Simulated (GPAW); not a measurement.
CaS (Oldhamite), treated twice.

The database entry behind the starting cell differs from later determinations by our own check (0.1 to 0.3 % short, probably kX units), so it need not match the best structure at ambient conditions.

```xyz
2
Lattice="0.0000 2.8430 2.8430 2.8430 0.0000 2.8430 2.8430 2.8430 0.0000" Properties=species:S:1:pos:R:3 pbc="T T T"
Ca    0.0000    0.0000    0.0000
S     2.8430    2.8430    2.8430
```

The cell and positions come from the Crystallography Open Database and are kept as given unless a step says otherwise.

The first (GPAW, G0W0 on LDA, PAW, 4×4×4 mesh, 191 bands, screening to 150 eV, Godby-Needs plasmon pole) moved the gap on the mesh from 2.16 eV to 4.17 eV.

What gap does the second give (GPAW, one-shot HSE06 on LDA, PAW, 4×4×4 mesh, static)?

3.63 eV, that is −0.54 eV from the first. A hybrid holds a fixed share of exchange, and no screening is computed.

The 4×4×4 mesh is coarse for this cell, which bears on the long-range parts of exchange and screening.

Wall times in the study that this comes from, which may hold more runs than are used here (GPAW, CaS, 2 atoms, cutoff 450 eV), all on 4 MPI ranks of Arm Neoverse V2, shared host:

| run | level | k-mesh | bands | screening cutoff | frequencies | wall time |
| --- | --- | --- | --- | --- | --- | --- |
| SCF | LDA | 8×8×8 | – | – | – | 3.8 s |
| states at fixed density | LDA | 4×4×4 | 422 | – | – | 5.2 s |
| G0W0 | LDA | 4×4×4 | 191 | 150 eV | plasmon pole | 34 s |
| hybrid levels | HSE06 on LDA | 4×4×4 | – | – | – | 2.5 s |

Each time is that of one step. Some steps read the files of earlier runs, which need not all be listed here.

[Paths, hosts, dates, memory and timing lines, banners, echoed tables and standing remarks are left out of the program output.]

[Logs are printed without paths, hosts, clocks, repeated set-up lines and the standing remarks that a program may print on its own settings, such as how far it seeks lower states.]

[Runs of the session that timed out or met a known fault of the program may be left out.]

[Hosts, paths, dates, database ids (printed as entryN), source tags and the programs' standing remarks are cut or masked in the printed files.]
